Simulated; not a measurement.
# Te2Mo (layers cut from the bulk crystal): band gap by G0W0 on PBEsol, part 2 of 3

Wanted: the fundamental gap of Te2Mo (layers cut from the bulk crystal) with a many-body correction, and what it costs.

PBEsol, then G0W0 on it, plane waves, PAW. Known limits of the many-body steps: not at the basis limit; coarse mesh for a sheet; no spin-orbit coupling.

So far: Set-up; Relaxation.

## Step 3: The PBEsol band structure

The cheap functional maps the bands first; the places of the edges decide which points the dearer methods must see.

This step: DFT, PBEsol, plane waves, PAW; PAW set soft_1.

The cell differs from the one that the last finished run ended in (c 62.400 → 57.100 Å).

The input, input.yaml:

```yaml
crystal:
  lattice:
    - [3.4375629515, 0.0, 0.0]
    - [-1.7187814758, 2.9770168431, 0.0]
    - [0.0, 0.0, 57.1]
  atoms:
    - { symbol: Te, position: [0.3333333333, 0.6666666667, 0.3514616188] }
    - { symbol: Mo, position: [0.6666666667, 0.3333333333, 0.3832417998] }
    - { symbol: Te, position: [0.3333333333, 0.6666666667, 0.415090619] }
    - { symbol: Te, position: [0.6666666667, 0.3333333333, 0.4682266718] }
    - { symbol: Mo, position: [0.3333333333, 0.6666666667, 0.5] }
    - { symbol: Te, position: [0.6666666667, 0.3333333333, 0.5317733282] }
    - { symbol: Te, position: [0.3333333333, 0.6666666667, 0.584909381] }
    - { symbol: Mo, position: [0.6666666667, 0.3333333333, 0.6167582002] }
    - { symbol: Te, position: [0.3333333333, 0.6666666667, 0.6485383812] }
  periodic: [true, true, false]
kpoints:
  mp_grid: { grid: [6, 6, 1] }
  band_path:
    path:
      - [0, 0, 0]
      - [0.5, 0, 0]
      - [0.3333333333333, 0.3333333333333, 0]
      - [0, 0, 0]
    npoints: 10
hamiltonian:
  xc: pbesol
  pseudopotentials: { kind: paw, paw: { folder: soft_1 }, xc_functional: pbe }
scf:
  occupations: { method: fermi_dirac, width: 0.02 }
  n_extra_bands: 7
output:
  eigenvalues: true
  forces: true
  stress: true
  write_density: true
  write_potential: true
  elf: true
  volumetric_format: npy
```

Started as:

```
dft run input.yaml --threads 2 --pin off --max-ram 73728MiB --backend cuda --events-out ev --progress --plain --runs-dir out --devices 1 --max-vram 13GiB
```

Numbers of over 12 decimals in the logs are rounded to 6 here.

The program printed:

```text
[...]
GPUs: using 1 of 1 available (devices: 1).
[...]
GPU FFT provider: cuFFT
GPU libraries: cuBLAS 13.8.2, cuFFT 12.4.0, cuSOLVER 12.3.4
Crystal: 9 atoms, lattice volume = 584.343 Å³
Basis set: ecut = 420 eV, 11351 PW (Γ), exchange–correlation on 48×48×768 points (8 copies of the dense FFT grid, shifted against one another)
Bands: 76, of which v1, the nominal top of the filled ones, is band 69 counted from 1 (68 counted from 0)
Symmetry: 12 space group operations
[...]
k-points: 7 of 36 (time reversal used)
[...]
GPU buffer pool allocated for 221184 grid points (all kernels)
[...]
SCF iter   1: F=—  HF=-56106.556179 eV  |F-HF|=—  |Δ(HF+E_count)|=         —  Δρ=3.00e-2  dr2=6.94e0  ethr=3.10e-3  ⟨swp⟩=12.4  Hψ=3266  notcnv=0
[...]
SCF iter  14: F=-56104.481704 eV  HF=-56104.481704 eV  |F-HF|=1.27e-8  |Δ(HF+E_count)|=   8.86e-9  Δρ=9.96e-7  dr2=1.75e-8  ethr=7.25e-11  ⟨swp⟩=16.1  Hψ=5515  notcnv=0
SCF 1 converged in 14 iterations: F = -56104.481704 eV  dr2 = 1.75e-8
[...]
NSCF: frozen V_eff on 31 k-points
SCF converged after 14 iterations
Free energy (F): -56104.481704 eV
[...]
Internal energy: -56104.481704 eV  (E = F + TS)
E sigma→0 (E₀):  -56104.481704 eV
Fermi energy:    -4.254211 eV
[...]
--- Forces (eV/Å), atoms counted from 1 ---
  atom   1  Te     0.00000000     0.00000000    -0.11980190
  atom   2  Mo    -0.00000000    -0.00000000    -0.08795254
  atom   3  Te     0.00000000     0.00000000    -0.04552290
  atom   4  Te    -0.00000000    -0.00000000     0.00855523
  atom   5  Mo     0.00000000     0.00000000     0.00000000
  atom   6  Te    -0.00000000    -0.00000000    -0.00855523
  atom   7  Te     0.00000000     0.00000000     0.04552290
  atom   8  Mo    -0.00000000    -0.00000000     0.08795254
  atom   9  Te     0.00000000     0.00000000     0.11980190
  max |Σ_I F_I| component: 6.48e-17 eV/Å
--- 2D stress c σ (N/m, compression-positive) ---
        7.261099      -0.000000       0.000000
        0.000000       7.261099       0.000000
        0.000000       0.000000       0.000000
  P = ½ c Tr σ = 7.2611 N/m
--- Band table (eV; the first three rows and the last of 7) ---
  k-point 0: bands = [... 65 lower, -5.6279, -5.6279, -4.5824, -4.5794, -1.6242 (-1.6242°), -1.6242 (-1.6242°), -1.5589, -1.5589, ... 3 higher]
  k-point 1: bands = [... 65 lower, -5.6721, -5.6693, -5.1183, -4.9525, -2.7732, -2.6978, -2.5614, -2.4578, ... 3 higher]
  k-point 2: bands = [... 65 lower, -5.8661, -5.4889, -5.3651, -5.2858, -3.5175, -3.3228, -3.1211, -3.0433, ... 3 higher]
  k-point 6: bands = [... 65 lower, -6.6084, -5.0924, -4.9463, -4.7786, -3.6851, -3.5521, -3.5513, -3.5388, ... 3 higher]
  ° read free of the cell's end (the report's vacuum.weakly_bound_levels)
```

The job ended after 8 s (1 × NVIDIA H100 80GB HBM3 (shared by 6 runs) with 2 threads of AMD EPYC 7R13 (Zen 3), shared host; peak memory 1.2 GiB).

This step gave:

| Property | Result |
| --- | --- |
| filled bands | 69 |
| gap | 0.5329 eV |
| valence top at | k = (0.033, 0.033, 0.000) |
| conduction bottom at | k = (0.200, 0.200, 0.000) |
| least direct gap | 1.093 eV |
| cell height | 57.10 Å |
| thickness between outer atoms | 16.96 Å |
| ionisation potential (top face) | 4.556 eV |
| electron affinity (top face) | 4.023 eV |

The gap is indirect, with the least direct gap 0.56 eV higher.

The electronic bands at the labelled points (eV, zero at the top of the highest nominally filled band):

| point | band 66 | band 67 | band 68 | band 69 | band 70 | band 71 | band 72 | band 73 |
| --- | --- | --- | --- | --- | --- | --- | --- | --- |
| Γ | -1.07 | -1.07 | -0.03 | -0.02 | 2.93 | 2.93 | 3.00 | 3.00 |
| halfway | -1.19 | -1.16 | -1.14 | -1.05 | 1.12 | 1.30 | 1.55 | 1.79 |
| M | -1.19 | -0.67 | -0.44 | -0.26 | 1.29 | 1.33 | 1.36 | 1.40 |
| halfway | -1.89 | -0.71 | -0.53 | -0.39 | 1.19 | 1.28 | 1.34 | 1.52 |
| K | -2.05 | -0.54 | -0.39 | -0.22 | 0.87 | 1.00 | 1.00 | 1.02 |
| halfway | -1.14 | -0.96 | -0.83 | -0.76 | 0.65 | 0.93 | 1.30 | 1.56 |
| Γ | -1.07 | -1.07 | -0.03 | -0.02 | 2.93 | 2.93 | 3.00 | 3.00 |

Valence density in the ca plane at fractional y = 0.667, with atoms of Te and Mo within 0.2 Å of it. It is the smooth field of the valence electrons, not physical close to the nuclei.

Ten steps, logarithmic in the rise over the least value, from '0' (0 e/Å³) to '9' (15 e/Å³), each cell a mean:
```
00000000000000000011122233222111101122322211
00000000000000000011111233221111001123322211
00000000000000000112222222222221100122222222
00000000000000001234432222223443211112222344
00000000000000001357863211235785311011123577
00000000000000002379984211247997421001124688
00000000000000002369974211237996321001123678
00000000000000001246643221234664211011222466
00000000000000000123322222222332110112222233
```
Columns run along c (16.0 Å, from fractional 0.23 to 0.51 of the cell), rows up along a (3.4 Å). Atoms in or near the plane, at fractional coordinates: Te at (0.35, 0.33), Te at (0.42, 0.33), Mo at (0.50, 0.33).

Electrostatic potential energy in the ca plane at fractional y = 0.667, with atoms of Te and Mo within 0.2 Å of it. With pseudopotentials it is smooth inside the atoms' cores, unlike the true potential.

Ten even steps from '0' (-41 eV) to '9' (0 eV), each cell a mean:
```
99999999999999999998888766788889999876568888
99999999999999999999998755789999999875468999
99999999999999999987788877788778999987678888
99999999999999999852247888874224899988888632
99999999999999998514414899841440589999986100
99999999999999998429942799823993389999984000
99999999999999998418823799832882489999985000
99999999999999999720016888862002689998887300
99999999999999999875578877887557899987788766
```
Columns run along c (16.0 Å, from fractional 0.23 to 0.51 of the cell; values clipped at the 3rd and 97th percentile), rows up along a (3.4 Å). Atoms in or near the plane, at fractional coordinates: Te at (0.35, 0.33), Te at (0.42, 0.33), Mo at (0.50, 0.33).

## Step 4: G0W0 on the 6×6×1 mesh

Now the one-shot GW correction: screening in the RPA, then the self-energy of the levels asked for. This step takes PAW set soft_1 files.

This step: G0W0 on PBEsol, plane waves, PAW; PAW set soft_1.

input.yaml, the sections that differ from step 3:

```yaml
kpoints:
  mp_grid: { grid: [6, 6, 1] }
scf:
  occupations: { method: fixed }
  convergence: { dr2_threshold: 1.0e-10 }
gw:
  n_empty_bands: 777
  ecut_chi: 70.0
  qp_bands: [v3, c3]
  qp_kpoints: band_edges
  screening: { model: contour_deformation }
# crystal, hamiltonian: as in step 3
# output: removed
```

The program printed:

```text
GPUs: using 1 of 1 available (devices: 1).
[...]
GPU FFT provider: cuFFT
GPU libraries: cuBLAS 13.8.2, cuFFT 12.4.0, cuSOLVER 12.3.4
Crystal: 9 atoms, lattice volume = 584.343 Å³
Basis set: ecut = 420 eV, 11351 PW (Γ)
Bands: 83, of which v1, the nominal top of the filled ones, is band 69 counted from 1 (68 counted from 0)
Symmetry: 12 space group operations
[...]
k-points: 7 of 36 (time reversal used)
[...]
GPU buffer pool allocated for 221184 grid points (all kernels)
[...]
SCF iter   1: F=—  HF=-56106.545505 eV  |F-HF|=—  |Δ(HF+E_count)|=         —  Δρ=2.99e-2  dr2=6.87e0  ethr=3.10e-3  ⟨swp⟩=6.9  Hψ=2519  notcnv=0  defer=75
[...]
SCF iter  16: F=-56104.481677 eV  HF=-56104.481677 eV  |F-HF|=4.66e-10  |Δ(HF+E_count)|=  3.78e-10  Δρ=6.95e-8  dr2=4.86e-11  ethr=1.00e-12  ⟨swp⟩=23.9  Hψ=4098  notcnv=0
SCF 1 converged in 16 iterations: F = -56104.481677 eV  dr2 = 4.86e-11
[...]
the band table was solved once the SCF had ended and its energy, with any forces and stress, was formed, with the checks that follow a solve (3240 applications of the Hamiltonian). They found nothing against the state; the energy, forces and stress were not computed again (output.eigenvalues in the input reference)
[...]
G₀W₀ screening: q 1/7
[... further progress lines ...]
SCF converged after 16 iterations
Free energy (F): -56104.481677 eV
[...]
Internal energy: -56104.481677 eV  (E = F + TS)
E sigma→0 (E₀):  -56104.481677 eV
Fermi energy:    -4.579342 eV
[...]
--- Band table (eV; the first three rows and the last of 7) ---
  k-point 0: bands = [... 65 lower, -5.6278, -5.6278, -4.5823, -4.5793, -1.6241 (-1.6241°), -1.6241 (-1.6241°), -1.5588 (-1.5588°), -1.5588 (-1.5588°), ... 10 higher]
  k-point 1: bands = [... 65 lower, -5.6721, -5.6692, -5.1182, -4.9524, -2.7731, -2.6978, -2.5613, -2.4577, ... 10 higher]
  k-point 2: bands = [... 65 lower, -5.8660, -5.4888, -5.3651, -5.2858, -3.5174, -3.3227, -3.1210, -3.0433, ... 10 higher]
  k-point 6: bands = [... 65 lower, -6.6083, -5.0924, -4.9462, -4.7785, -3.6850, -3.5520, -3.5512, -3.5387, ... 10 higher]
  ° read free of the cell's end (the report's vacuum.weakly_bound_levels)
--- G₀W₀: contour deformation, 7 samples at zero and on the imaginary axis and 1 off it, 36 q-points, 777 empty bands' worth ---
  eigenvalues of the whole cell's RPA ε∞ on this k-mesh (on a slab, of 1 + 4πα/V) = 1.3255, 7.9407, 7.9407; static W/v taken at q = 0 is 0.222232
  gw.qp_kpoints: band_edges: 7 of 7 stored k-points solved, in 1 pass; an edge of the gap read off the rows below is read off those points alone
    ik  band        ε_KS         Σx   Σc(E_QP)       V_xc       Z   E_QP_lin       E_QP  E_QP is
     0    67     -5.6278   -19.9610     1.0033   -19.2633  0.7224    -5.3243    -5.3222  root
     0    68     -4.5823   -17.3752     0.6485   -16.8184  0.7484    -4.4907    -4.4905  root
     0    69     -4.5793   -18.4839     0.3883   -18.3326  0.7335    -4.3432    -4.3424  root
     0    70     -1.6241   -12.6974    -3.8761   -17.0357  0.7278    -1.1548    -1.1620  root
     0    71     -1.6241   -12.6974    -3.8761   -17.0357  0.7278    -1.1548    -1.1620  root
     0    72     -1.5588   -12.6912    -3.9213   -17.0643  0.7209    -1.1002    -1.1070  root
     1    67     -5.6692   -17.5284     1.1719   -16.4125  0.7203    -5.6134    -5.6132  root
     1    68     -5.1182   -18.1278     0.7660   -17.5320  0.7329    -4.9485    -4.9480  root
     1    69     -4.9524   -16.9884     0.8774   -16.1480  0.7510    -4.9154    -4.9153  root
     1    70     -2.7731   -12.9467    -3.7700   -17.1838  0.7227    -2.2977    -2.3061  root
     1    71     -2.6978   -12.8233    -3.7933   -17.1015  0.7211    -2.2029    -2.2129  root
     1    72     -2.5613   -13.2457    -3.8588   -17.5985  0.7236    -2.0592    -2.0673  root
     2    67     -5.4888   -17.9174     1.2030   -16.7980  0.7293    -5.4055    -5.4053  root
     2    68     -5.3651   -18.1536     1.1053   -17.1597  0.7259    -5.2540    -5.2536  root
     2    69     -5.2858   -18.3219     1.0153   -17.4559  0.7284    -5.1370    -5.1365  root
     2    70     -3.5174   -14.1559    -3.7785   -18.4884  0.7208    -2.9536    -2.9635  root
     2    71     -3.3227   -13.9416    -3.8864   -18.3912  0.7160    -2.7477    -2.7595  root
     2    72     -3.1210   -14.5441    -3.7086   -18.8042  0.7172    -2.5589    -2.5695  root
     3    67     -5.2226   -16.4939     1.1104   -15.3338  0.7492    -5.2723    -5.2722  root
     3    68     -4.9961   -16.7080     1.0045   -15.6839  0.7471    -5.0158    -5.0158  root
     3    69     -4.8162   -16.9166     0.9027   -16.0425  0.7516    -4.7876    -4.7876  root
     3    70     -3.2618   -16.3156    -4.0370   -21.0509  0.7001    -2.5444    -2.5634  root
     3    71     -3.2267   -16.1811    -4.0440   -20.9203  0.6969    -2.5115    -2.5314  root
     3    72     -3.1955   -15.9982    -4.0749   -20.7553  0.6993    -2.4943    -2.5133  root
     4    67     -5.5162   -18.8289     1.1160   -17.9200  0.7118    -5.3102    -5.3091  root
     4    68     -5.3885   -18.9332     1.0503   -18.0953  0.7132    -5.1772    -5.1761  root
     4    69     -5.3133   -19.0588     0.9930   -18.3002  0.7171    -5.0801    -5.0788  root
     4    70     -3.9055   -13.4248    -3.2540   -17.1390  0.7357    -3.4402    -3.4453  root
     4    71     -3.6217   -13.4504    -3.4290   -17.3903  0.7311    -3.1035    -3.1109  root
     4    72     -3.2603   -13.4024    -3.6626   -17.5927  0.7267    -2.7232    -2.7328  root
     5    67     -5.3217   -17.4867     0.7943   -16.8486  0.7210    -5.1660    -5.1654  root
     5    68     -5.1786   -17.7514     0.7344   -17.1884  0.7184    -5.0079    -5.0072  root
     5    69     -5.0586   -17.9454     0.6637   -17.4889  0.7232    -4.8523    -4.8514  root
     5    70     -3.6145   -14.4640    -3.6185   -18.6382  0.7217    -3.0497    -3.0589  root
     5    71     -3.3691   -14.2859    -3.7212   -18.5647  0.7187    -2.8006    -2.8115  root
     5    72     -3.0612   -15.1271    -4.0782   -19.8164  0.7037    -2.4335    -2.4501  root
     6    67     -5.0924   -17.6388     0.5316   -17.3228  0.7170    -4.8778    -4.8768  root
     6    68     -4.9462   -17.8746     0.4206   -17.6887  0.7142    -4.7126    -4.7115  root
     6    69     -4.7785   -18.2486     0.2922   -18.2692  0.7164    -4.4674    -4.4658  root
     6    70     -3.6850   -12.9287    -3.4013   -16.7920  0.7424    -3.2178    -3.2230  root
     6    71     -3.5520   -15.3769    -3.8729   -19.8795  0.7137    -2.9092    -2.9223  root
     6    72     -3.5512   -15.3266    -3.8951   -19.8590  0.7070    -2.8993    -2.9140  root
```

Wall time 47 s (1 × NVIDIA H100 80GB HBM3 (shared by 6 runs) with 2 threads); peak memory 3.2 GiB.

Numbers from this step:

```yaml
bands_summed: 846
plane_waves_in_the_screening_matrix: 803
q_points_in_the_mesh: 36
g0w0_gap_on_the_mesh: 0.8970 eV
k_of_the_valence_top: 0, 0, 0
k_of_the_conduction_bottom: 0.1667, 0.1667, 0
starting_gap_on_the_mesh: 0.6738 eV
z_at_the_valence_top: 0.7335
z_at_the_conduction_bottom: 0.7357
least_direct_g0w0_gap_on_the_computed_points: 1.243 eV
```

The gap on the mesh goes from 0.67 eV to 0.90 eV, a correction of +0.22 eV. Between the two edge states, bare exchange in place of the xc potential would open the gap by 3.87 eV, and correlation takes back 3.64 eV. The start differs from the 0.53 eV found before because this mesh misses an edge.

Limits: finite bands, cutoff and mesh; coarse mesh for a sheet; no spin-orbit coupling. v1 is the top filled band, c1 the lowest empty one. The levels before and after the correction (eV, zero at the valence-band top of each column):

|  | conduction bottom | valence top |
| --- | --- | --- |
| Kohn-Sham | 0.67 | 0.00 |
| G0W0 | 0.90 | 0.00 |

|  | level | occupation | energy (eV) |
| --- | --- | --- | --- |
| Kohn-Sham | Γ v3 | 2 | -1.048 |
| Kohn-Sham | Γ v2 | 2 | -0.003 |
| Kohn-Sham | Γ v1 | 2 | 0.000 |
| Kohn-Sham | Γ c1-c2 | 0 | 2.955 |
| Kohn-Sham | Γ c3 | 0 | 3.021 |
| Kohn-Sham | (0.167 0.167 0) v3 | 2 | -0.937 |
| Kohn-Sham | (0.167 0.167 0) v2 | 2 | -0.809 |
| Kohn-Sham | (0.167 0.167 0) v1 | 2 | -0.734 |
| Kohn-Sham | (0.167 0.167 0) c1 | 0 | 0.674 |
| Kohn-Sham | (0.167 0.167 0) c2 | 0 | 0.958 |
| Kohn-Sham | (0.167 0.167 0) c3 | 0 | 1.319 |
| G0W0 | Γ v3 | 2 | -0.980 |
| G0W0 | Γ v2 | 2 | -0.148 |
| G0W0 | Γ v1 | 2 | 0.000 |
| G0W0 | Γ c1-c2 | 0 | 3.180 |
| G0W0 | Γ c3 | 0 | 3.235 |
| G0W0 | (0.167 0.167 0) v3 | 2 | -0.967 |
| G0W0 | (0.167 0.167 0) v2 | 2 | -0.834 |
| G0W0 | (0.167 0.167 0) v1 | 2 | -0.736 |
| G0W0 | (0.167 0.167 0) c1 | 0 | 0.897 |
| G0W0 | (0.167 0.167 0) c2 | 0 | 1.231 |
| G0W0 | (0.167 0.167 0) c3 | 0 | 1.610 |

The parts of the quasiparticle energy at the two band edges (eV; QP = start + Σx + Σc − Vxc):

| run | edge | start | Σx | Σc | Vxc | Z | QP |
| --- | --- | --- | --- | --- | --- | --- | --- |
| G0W0 | valence top | -4.58 | -18.48 | 0.39 | -18.33 | 0.73 | -4.34 |
| G0W0 | conduction bottom | -3.91 | -13.42 | -3.25 | -17.14 | 0.74 | -3.45 |

[end of part 2 of 3]

[Paths, hosts, dates, memory and timing lines, banners, echoed tables and standing remarks are left out of the program output.]

[Logs are printed without paths, hosts, clocks, repeated set-up lines and the standing remarks that a program may print on its own settings, such as how far it seeks lower states.]

[Runs of the session that timed out or met a known fault of the program may be left out.]

[Cells called generated may have been cut or substituted from an entry of the Crystallography Open Database or the Materials Project.]

[Hosts, paths, dates, database ids (printed as entryN), source tags and the programs' standing remarks are cut or masked in the printed files.]
